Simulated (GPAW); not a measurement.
**PbI2 (P-3m1): refractive index against wavelength**

The refractive index of PbI2 (P-3m1) along x below the direct gap (2.27 eV on the mesh) is read from one computed spectrum, n = √(Re ε). x, y and z are the Cartesian axes of the input cell.

Cell: a, b, c = 4.555, 4.555, 6.977 Å (primitive vectors), 3 atoms.

Method: GPAW 26.7.0, PBE, RPA, k-mesh 8×8×5, local fields up to 60 eV, Lorentzian half width 0.2 eV.

Launch of the response step: `OMP_NUM_THREADS=1 python df.py`. The run took 5.3 min, its band step included, on 1 thread of Arm Neoverse V2, with other jobs on the host.

```
wavelength (nm)  photon energy E (eV)       n
           3000                 0.413  2.5071
           2000                 0.620  2.5191
           1550                 0.800  2.5339
           1310                 0.946  2.5490
           1064                 1.165       ?
            850                 1.459  2.6293
```

In the single-oscillator model n² − 1 = E₀E_d/(E₀² − E²), so 1/(n² − 1) = E₀/E_d − E²/(E₀E_d) is linear in E².

Working, on the rows shown:

| x = E² (eV²) | y = 1/(n² − 1) |
| --- | --- |
| 0.170801 | 0.189195 |
| 0.384302 | 0.18706 |
| 0.639837 | 0.18448 |
| 0.895757 | 0.181904 |
| 2.12762 | 0.169113 |

Means: x̄ = 0.84366, ȳ = 0.18235. Σ(x − x̄)(y − ȳ) = -0.02422, Σ(x − x̄)² = 2.357. Slope = -0.02422 / 2.357 = -0.01028; intercept = ȳ − slope · x̄ = 0.19102. Turned back into n, the line misses the rows shown by at most 0.00053.

Task: Fill in the last column of the withheld row.

Result: At x = 1.3578 the line gives y = 0.17707, that is 2.5783. The run gave 2.5777, so the interpolation is off by 0.0006, 0.5 % of the range in the table.

Refitted with all rows, the slope is -0.01026 and the intercept 0.19102. These give E₀ = √(intercept/−slope) = 4.31 eV and E_d = E₀/intercept = 22.6 eV; E₀ is 1.9 times the direct gap. The electronic limit at long wavelengths, without lattice vibrations, is n = √(1 + 1/intercept) = 2.497. Excitons are left out. The values come from a sum over the points of one k-mesh and carry its error, which grows as the direct gap shrinks. Spin-orbit coupling is left out.

[Logs are printed without paths, hosts, clocks, repeated set-up lines and the standing remarks that a program may print on its own settings, such as how far it seeks lower states.]
